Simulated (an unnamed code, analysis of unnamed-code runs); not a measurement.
# V_H in monolayer CaHBr: energy, spin and levels

Question: what does V_H cost in monolayer CaHBr, which spin state does it take, and where do its states lie against the vacuum level? Model: a cell of 54 host atoms with 1 H taken out, with vacuum above and below.

Program: the unnamed code. Level of theory: plane-wave PAW DFT, PBE, LDA and PBEsol; supercells relaxed in a periodic cell with vacuum, the primitive cell and the final single points with the Coulomb interaction cut along the normal. Results are calculated unless marked as measured.

## 1. Starting point

The cell holds 53 atoms: 18 Ca, 17 H and 18 Br. Its edges and angles: a = 11.489 Å, b = 11.489 Å, c = 38.000 Å, α = 90.0°, β = 90.0°, γ = 90.0°. It derives from CaHBr (CaHBr monolayer (from P4/nmm)), repeated 3×3×1. Vacuum lies along c. Nearest the centre at fractional (0.500, 0.667, 0.500): Ca32 at 2.31 Å, Ca48 at 2.31 Å, Ca31 at 2.31 Å, Ca26 at 2.31 Å, H51 at 2.71 Å, H33 at 2.71 Å, H45 at 2.71 Å, H28 at 2.71 Å.

As a file:

```xyz
53
Lattice="11.4891 0.0000 0.0000 0.0000 11.4891 0.0000 0.0000 0.0000 38.0000" Properties=species:S:1:pos:R:3
Ca    0.0000    0.0000   20.2971
Ca    1.9149    1.9149   17.7029
H     1.9149    0.0000   19.0000
H     0.0000    1.9149   19.0000
Br    1.9149    1.9149   21.6770
Br    0.0000    0.0000   16.3230
Ca    0.0000    3.8297   20.2971
Ca    1.9149    5.7446   17.7029
H     1.9149    3.8297   19.0000
H     0.0000    5.7446   19.0000
Br    1.9149    5.7446   21.6770
Br    0.0000    3.8297   16.3230
Ca    0.0000    7.6594   20.2971
Ca    1.9149    9.5743   17.7029
H     1.9149    7.6594   19.0000
H     0.0000    9.5743   19.0000
Br    1.9149    9.5743   21.6770
Br    0.0000    7.6594   16.3230
Ca    3.8297    0.0000   20.2971
Ca    5.7446    1.9149   17.7029
H     5.7446    0.0000   19.0000
H     3.8297    1.9149   19.0000
Br    5.7446    1.9149   21.6770
Br    3.8297    0.0000   16.3230
Ca    3.8297    3.8297   20.2971
Ca    5.7446    5.7446   17.7029
H     5.7446    3.8297   19.0000
H     3.8297    5.7446   19.0000
Br    5.7446    5.7446   21.6770
Br    3.8297    3.8297   16.3230
Ca    3.8297    7.6594   20.2971
Ca    5.7446    9.5743   17.7029
H     3.8297    9.5743   19.0000
Br    5.7446    9.5743   21.6770
Br    3.8297    7.6594   16.3230
Ca    7.6594    0.0000   20.2971
Ca    9.5743    1.9149   17.7029
H     9.5743    0.0000   19.0000
H     7.6594    1.9149   19.0000
Br    9.5743    1.9149   21.6770
Br    7.6594    0.0000   16.3230
Ca    7.6594    3.8297   20.2971
Ca    9.5743    5.7446   17.7029
H     9.5743    3.8297   19.0000
H     7.6594    5.7446   19.0000
Br    9.5743    5.7446   21.6770
Br    7.6594    3.8297   16.3230
Ca    7.6594    7.6594   20.2971
Ca    9.5743    9.5743   17.7029
H     9.5743    7.6594   19.0000
H     7.6594    9.5743   19.0000
Br    9.5743    9.5743   21.6770
Br    7.6594    7.6594   16.3230
```

The cell's shortest repeat is 11.5 Å.

## 2. The perfect sheet

One layer is cut from the bulk crystal and relaxed, atoms and in-plane cell, with the Coulomb interaction cut along the normal so that the layer doesn't feel its images.

Contents of cell/input.yaml:

```yaml
crystal:
  lattice:
    - [3.858, 0.0, 0.0]
    - [0.0, 3.858, 0.0]
    - [0.0, 0.0, 29.22126]
  atoms:
    - { symbol: Ca, position: [0.0, 0.0, 0.5379019] }
    - { symbol: Ca, position: [0.5, 0.5, 0.4620981] }
    - { symbol: H, position: [0.5, 0.0, 0.5] }
    - { symbol: H, position: [0.0, 0.5, 0.5] }
    - { symbol: Br, position: [0.5, 0.5, 0.5893401] }
    - { symbol: Br, position: [0.0, 0.0, 0.4106599] }
  periodic: [true, true, false]
basis:
  ecutwfc: 420
  xc_grid: 2
hamiltonian:
  xc: pbe
kpoints:
  mp_grid: { grid: [9, 9, 1] }
scf:
  occupations: { method: fermi_dirac, width: 0.02 }
  max_iter: 100
relax:
  f_tol: 0.005
  max_steps: 60
  cell: {}
output:
  forces: true
checkpoint:
  write: "../cell.run"
  compress: false
  write_wavefunctions: false
  write_every: 100000
```

Run with:

```
$ dft run input.yaml --threads 4 --pin off --max-ram 10362MiB --backend cpu --events-out ev --progress --plain --runs-dir out
```

Numbers of over 12 decimals in the logs are rounded to 6 here.

Log:

```text
[... repeated set-up lines and file paths are left out, and long positions are rounded to six places ...]
Warning: crystal.periodic: the lattice vector that does not repeat stood 0.000° off the slab's normal, 29.221 Å along it as the deck builds it. [...]
crystal.periodic: the lattice vector that does not repeat stood 0.000° off the slab's normal, 29.221 Å along it as the deck builds it. [...]
Engine: dft, aarch64-unknown-linux-gnu
Pseudopotentials: kind: paw
Pseudopotential: Ca, paw, valence charge 10, recommended cutoff 420 eV (normal), Ca.paw
Pseudopotential: H, paw, valence charge 1, recommended cutoff 420 eV (normal), H.paw
Pseudopotential: Br, paw, valence charge 7, recommended cutoff 420 eV (normal), Br.paw
Functional definition: PBE
  parameter kappa = 0.804
  parameter beta = 0.066725
  exchange = pbe_x(kappa = kappa, mu = beta*pi^2/3)
  correlation = pbe_c(beta = beta)
Crystal: 6 atoms, lattice volume = 509.671 Å³
Basis set: ecut = 420 eV, 10043 PW (Γ), exchange–correlation on 54×54×480 points (8 copies of the dense FFT grid, shifted against one another)
Bands: 24, of which v1, the nominal top of the filled ones, is band 18 counted from 1 (17 counted from 0)
Symmetry: 16 space group operations
Space group: P4/nmm (ITA 129), of the structure as read, at distance tolerance 8.0e-5 Å
k-points: 15 of 81
Non-local potential: Ca, projectors of the file, l = 0: 3, l = 1: 2, l = 2: 2
Non-local potential: H, projectors of the file, l = 0: 2, l = 1: 1
Non-local potential: Br, projectors of the file, l = 0: 2, l = 1: 2, l = 2: 2
PAW form: soft (Blöchl's): semilocal exchange-correlation on the pseudo side does not see the compensation charge
PAW one-centre angular grid: Ca, 110 points (default); XC on 64 Gauss nodes
PAW one-centre angular grid: H, 110 points (default); XC on 64 Gauss nodes
PAW one-centre angular grid: Br, 110 points (default); XC on 64 Gauss nodes
Initial density: superposition of atomic densities (neutral atoms: chi_scale 0, normalization atom), corrected by the library's trained network
Initial wavefunctions: pseudopotential atomic-orbital guess
Functional: x = pbe(κ = 0.804, μ = 0.219515), c = pbe(β = 0.066725)
SCF iter   1: F=—  HF=-9239.692435 eV  |F-HF|=—  |Δ(HF+E_count)|=         —  Δρ=5.28e-4  dr2=1.29e-3  ethr=1.77e-3  ⟨swp⟩=24.4  Hψ=4381  notcnv=0
preconditioner: auto → Resta (q_TF=auto, 1.754 Å⁻¹)  ε∞=1.7  [insulator: Δε(μ)=4.559 eV  Ē_g=9.119 eV  σ=0.020 eV  W_gap=1.00  n_scr=46 (ndim 8)  ℏωp=7.4 eV  f_vac=0.738  D(μ)=0.00/eV (n_scr^D=0)  ε∞_Penn≈1.7  vacuum switching on, ρ_ref=6.0e-3 e/Å³]
SCF iter   2: F=—  HF=-9239.694053 eV  |F-HF|=—  |Δ(HF+E_count)|=   1.62e-3  Δρ=2.48e-4  dr2=2.12e-4  ethr=3.58e-6  ⟨swp⟩=3.9  Hψ=1084  notcnv=0  defer=23
[...]
relax step   5: F+E_penalty+E_count = -9239.88227025 eV  Δ(F+E_penalty+E_count) = -3.422e-4 eV  max|allowed force component| = 7.491e-3 eV/Å  Δτ_max = 0.0018 Å  P = -0.046 N/m  Ω = 502.575 Å³  energy of the carried Pulay correction = +4.336e-4 eV  fix = [c, alpha, beta]  reactions: c +0.000 N/m  (5 SCF iters, dr2 threshold 2.83e-8 eV, accepted)
[...]
relax step   7: F+E_penalty+E_count = -9239.88191175 eV  Δ(F+E_penalty+E_count) = +4.108e-4 eV  max|allowed force component| = 1.252e-4 eV/Å  Δτ_max = 0.0000 Å  P = -0.006 N/m  Ω = 502.222 Å³  fix = [c, alpha, beta]  reactions: c +0.000 N/m  stress off target by 5.67e-3 N/m on what of the cell is left free  SCF on the basis re-selected at this cell (its energy is not comparable with the rows above)  (6 SCF iters)
basis re-selected at this cell: Δ(F+E_penalty+E_count) = +4.108e-4 eV, ΔP = -0.003 N/m vs the last step (what re-selecting the basis moved, of the pressure what is left beyond the Pulay correction that the steps carried, after the strain that the cell walked [...]
SCF converged after 6 iterations
Free energy (F): -9239.881912 eV
Harris-Foulkes:  -9239.881912 eV  (|F-HF|=9.09e-12)
Internal energy: -9239.881912 eV  (E = F + TS)
E sigma→0 (E₀):  -9239.881912 eV
Fermi energy:    -4.728091 eV
--- Per-component energies (eV) ---
  E_band       = -714.877536
  E_kinetic    = 851.267100
  E_local      = -51944.327522  (includes V_loc(G=0)·N_el)
  E_nonlocal   = 270.127856
  E_hartree    = 25418.480574
  E_xc         = -823.657644
  E_vxc        = -575.585818  (∫ρ·V_xc dr)
  E_paw        = -6210.796060  (= ΣΔE_a)
  E_vpaw       = -153.317890  (= ΣTr[D̂ρ^β])
  E_aug_tail   = -0.002470  (compensation charges beyond the density's cutoff)
  E_ewald      = 23199.026254
  E_smearing   = -0.000000  (= −TS)
  E_closure    = -0.000000  (closes the sum)
  Σ components = -9239.881912   (vs F -9239.881912, Δ=0.00e0)
--- Forces (eV/Å), atoms counted from 1 ---
  atom   1  Ca     0.00000000     0.00000000     0.00003535
  atom   2  Ca     0.00000000     0.00000000    -0.00003535
  atom   3  H      0.00000000     0.00000000     0.00000000
  atom   4  H      0.00000000     0.00000000     0.00000000
  atom   5  Br     0.00000000     0.00000000    -0.00012517
  atom   6  Br     0.00000000     0.00000000     0.00012517
  max |Σ_I F_I| component: 0.00e0 eV/Å
--- 2D stress c σ (N/m, compression-positive) ---
       -0.005672       0.000000       0.000000
        0.000000      -0.005672       0.000000
        0.000000       0.000000       0.000000
  P = ½ c Tr σ = -0.0057 N/m
--- Relaxed structure (6 steps of the walk, 6 accepted, 1 SCFs on fresh bases) ---
  F+E_penalty+E_count = -9239.88191175 eV   max|allowed force component| = 1.252e-4 eV/Å   (the final SCF, on the basis selected at the relaxed cell)
  cell:  # Å, volume = 502.2223 Å³
    - [3.829703, 0, 0.0]
    - [0, 3.829703, 0.0]
    - [0.0, 0.0, 34.242521162104]
  atoms:
    - { symbol: Ca, position: [0, 0, 0.464561] }
    - { symbol: Ca, position: [0.5, 0.5, 0.388801] }
    - { symbol: H, position: [0.5, 0, 0.426681] }
    - { symbol: H, position: [0, 0.5, 0.426681] }
    - { symbol: Br, position: [0.5, 0.5, 0.504858] }
    - { symbol: Br, position: [0, 0, 0.348504] }
```

It took 19 s on 4 threads of Arm Neoverse V1, shared host; peak memory 0.79 GiB.

The in-plane vectors went from 3.858 and 3.858 Å, as in the bulk, to 3.830 and 3.830 Å; the layer is 5.35 Å thick between its outer atoms.

## 3. Does the sheet stay flat and symmetric?

The defect-free supercell is relaxed from atoms displaced by 0.08 Å at random. A buckling or a charge-density wave of the sheet itself would otherwise be counted to the defect.

Contents of pristine.relax/input.yaml:

```yaml
crystal:
  lattice:
    - [11.4891102675, 0.0, 0.0]
    - [0.0, 11.4891102675, 0.0]
    - [0.0, 0.0, 17.0]
  atoms:
    - { symbol: Ca, position: [0.0, 0.0, 0.5762996164] }
    - { symbol: Ca, position: [0.1666666667, 0.1666666667, 0.4237003836] }
    - { symbol: H, position: [0.1666666667, 0.0, 0.5] }
    - { symbol: H, position: [0.0, 0.1666666667, 0.5] }
[... 44 atom lines left out ...]
    - { symbol: Ca, position: [0.6666666667, 0.6666666667, 0.5762996164] }
    - { symbol: Ca, position: [0.8333333333, 0.8333333333, 0.4237003836] }
    - { symbol: H, position: [0.8333333333, 0.6666666667, 0.5] }
    - { symbol: H, position: [0.6666666667, 0.8333333333, 0.5] }
    - { symbol: Br, position: [0.8333333333, 0.8333333333, 0.6574693043] }
    - { symbol: Br, position: [0.6666666667, 0.6666666667, 0.3425306957] }
basis:
  ecutwfc: 420
  xc_grid: 2
hamiltonian:
  xc: pbe
kpoints:
  mp_grid: { grid: [1, 1, 1] }
scf:
  occupations: { method: fermi_dirac, width: 0.01 }
  max_iter: 100
output:
  forces: true
relax:
  f_tol: 0.015
  max_steps: 100
  random_displacement: { amplitude: 0.08, seed: 8716 }
```

Log:

```text
[...]
Crystal: 54 atoms, lattice volume = 2243.994 Å³
Basis set: ecut = 420 eV, 43817 PW (Γ), exchange–correlation on 160×160×240 points (8 copies of the dense FFT grid, shifted against one another)
Bands: 216, of which v1, the nominal top of the filled ones, is band 162 counted from 1 (161 counted from 0)
Symmetry: 1 space group operations
k-points: 1
[...]
SCF iter   1: F=—  HF=-83157.807454 eV  |F-HF|=—  |Δ(HF+E_count)|=         —  Δρ=7.51e-4  dr2=1.14e-2  ethr=1.77e-3  ⟨swp⟩=12.0  Hψ=1321  notcnv=0  defer=23
[...]
SCF iter   6: F=-83157.838648 eV  HF=-83157.838648 eV  |F-HF|=1.36e-7  |Δ(HF+E_count)|=   1.42e-6  Δρ=2.25e-6  dr2=1.11e-7  ethr=1.10e-9  ⟨swp⟩=2.0  Hψ=638  notcnv=0
SCF 1 converged in 6 iterations: F = -83157.838648 eV  dr2 = 1.11e-7
[...]
- { symbol: Br, position: [0.000444, 0.666012, 0.343059] }
    - { symbol: Ca, position: [0.333745, -0.000635, 0.576444] }
    - { symbol: Ca, position: [0.500406, 0.166040, 0.423776] }
    - { symbol: H, position: [0.500400, -0.000620, 0.500113] }
    - { symbol: H, position: [0.333753, 0.166025, 0.500108] }
    - { symbol: Br, position: [0.500427, 0.166009, 0.657148] }
    - { symbol: Br, position: [0.333748, -0.000605, 0.343055] }
[...]
- { symbol: Ca, position: [0.667110, 0.332656, 0.576433] }
    - { symbol: Ca, position: [0.833759, 0.499346, 0.423779] }
    - { symbol: H, position: [0.833751, 0.332658, 0.500102] }
    - { symbol: H, position: [0.667107, 0.499338, 0.500116] }
    - { symbol: Br, position: [0.833803, 0.499298, 0.657154] }
    - { symbol: Br, position: [0.667118, 0.332709, 0.343069] }
    - { symbol: Ca, position: [0.667101, 0.666000, 0.576448] }
    - { symbol: Ca, position: [0.833741, 0.832665, 0.423795] }
    - { symbol: H, position: [0.833743, 0.665981, 0.500096] }
    - { symbol: H, position: [0.667080, 0.832701, 0.500122] }
    - { symbol: Br, position: [0.833754, 0.832630, 0.657144] }
    - { symbol: Br, position: [0.667097, 0.666053, 0.343058] }
[key lines of the parts left out:]
SCF converged after 5 iterations
Free energy (F): -83158.481763 eV
Fermi energy:    0.435158 eV
```

It took 34 s on 4 threads; peak memory 1.8 GiB.

At the zone centre alone the symmetric supercell lies within 9 meV an atom of the primitive cell's dense mesh.

It ends 0.002 eV below the symmetric cell, so the symmetric sheet is kept as the host.

## 4. Band edges against the vacuum level

With the interaction cut along the normal, the potential far from the sheet is the zero of energy, so band edges and defect states of different cells share one scale, as long as a cell has no dipole along the normal.

Contents of host/input.yaml:

```yaml
crystal:
  lattice:
    - [3.8297034225, 0.0, 0.0]
    - [0.0, 3.8297034225, 0.0]
    - [0.0, 0.0, 38.0]
  atoms:
    - { symbol: Ca, position: [0.0, 0.0, 0.5341340389] }
    - { symbol: Ca, position: [0.5, 0.5, 0.4658659611] }
    - { symbol: H, position: [0.5, 0.0, 0.5] }
    - { symbol: H, position: [0.0, 0.5, 0.5] }
    - { symbol: Br, position: [0.5, 0.5, 0.570446794] }
    - { symbol: Br, position: [0.0, 0.0, 0.429553206] }
  periodic: [true, true, false]
basis:
  ecutwfc: 420
  xc_grid: 2
hamiltonian:
  xc: pbe
kpoints:
  mp_grid: { grid: [3, 3, 1] }
  band_path: { path: [VBM, CBM], npoints: 1 }
scf:
  occupations: { method: fixed }
  max_iter: 100
output:
  forces: true
  eigenvalues: true
  write_potential: true
  volumetric_format: npy
```

Log:

```text
[...]
Crystal: 6 atoms, lattice volume = 557.332 Å³
Basis set: ecut = 420 eV, 10887 PW (Γ), exchange–correlation on 54×54×512 points (8 copies of the dense FFT grid, shifted against one another)
Bands: 24, of which v1, the nominal top of the filled ones, is band 18 counted from 1 (17 counted from 0)
Symmetry: 16 space group operations
[...]
k-points: 3 of 9
[...]
SCF iter   1: F=—  HF=-9239.829533 eV  |F-HF|=—  |Δ(HF+E_count)|=         —  Δρ=4.70e-4  dr2=7.98e-4  ethr=1.77e-3  ⟨swp⟩=10.3  Hψ=533  notcnv=0  defer=11
[...]
SCF iter   6: F=-9239.831145 eV  HF=-9239.831145 eV  |F-HF|=5.86e-8  |Δ(HF+E_count)|=   2.21e-7  Δρ=1.30e-6  dr2=9.12e-9  ethr=2.78e-10  ⟨swp⟩=42.0  Hψ=1195  notcnv=0
SCF 1 converged in 6 iterations: F = -9239.831145 eV  dr2 = 9.12e-9
[...]
NSCF: frozen V_eff on 10 k-points
[...]
WARN: The output density's exchange-correlation potential varies sharply where the density is thin. Do not read a vacuum level from v_tot or v_xc, or from such a field of the output density. [...]
SCF converged after 6 iterations
Free energy (F): -9239.831145 eV
[...]
Internal energy: -9239.831145 eV  (E = F + TS)
E sigma→0 (E₀):  -9239.831145 eV
Fermi energy:    -6.860565 eV
[...]
--- Forces (eV/Å), atoms counted from 1 ---
  atom   1  Ca     0.00000000     0.00000000     0.02065717
  atom   2  Ca    -0.00000000     0.00000000    -0.02065717
  atom   3  H      0.00000000     0.00000000    -0.00000000
  atom   4  H      0.00000000     0.00000000     0.00000000
  atom   5  Br     0.00000000     0.00000000    -0.02262347
  atom   6  Br    -0.00000000     0.00000000     0.02262347
  max |Σ_I F_I| component: 6.94e-18 eV/Å
--- Band table (eV) ---
[...]
[... further k-points left out ...]
```

Elapsed: 5.4 s, on 4 threads; peak memory 0.6 GiB; 20 s of CPU time.

The band edges were searched for over the zone, on the density of this mesh. The valence top lies 6.85 eV and the conduction bottom 2.63 eV below the vacuum level: a gap of 4.22 eV.

(Part 1 of 3 ends here.)

[Logs are printed without paths, hosts, clocks, repeated set-up lines and the standing remarks that a program may print on its own settings, such as how far it seeks lower states.]

[Hosts, paths, dates, database ids (printed as entryN), source tags and the programs' standing remarks are cut or masked in the printed files.]

[Maps of the electrostatic potential energy from the unnamed code leave out the sawtooth potential of an applied field or a dipole correction, so their vacuum need not be flat.]
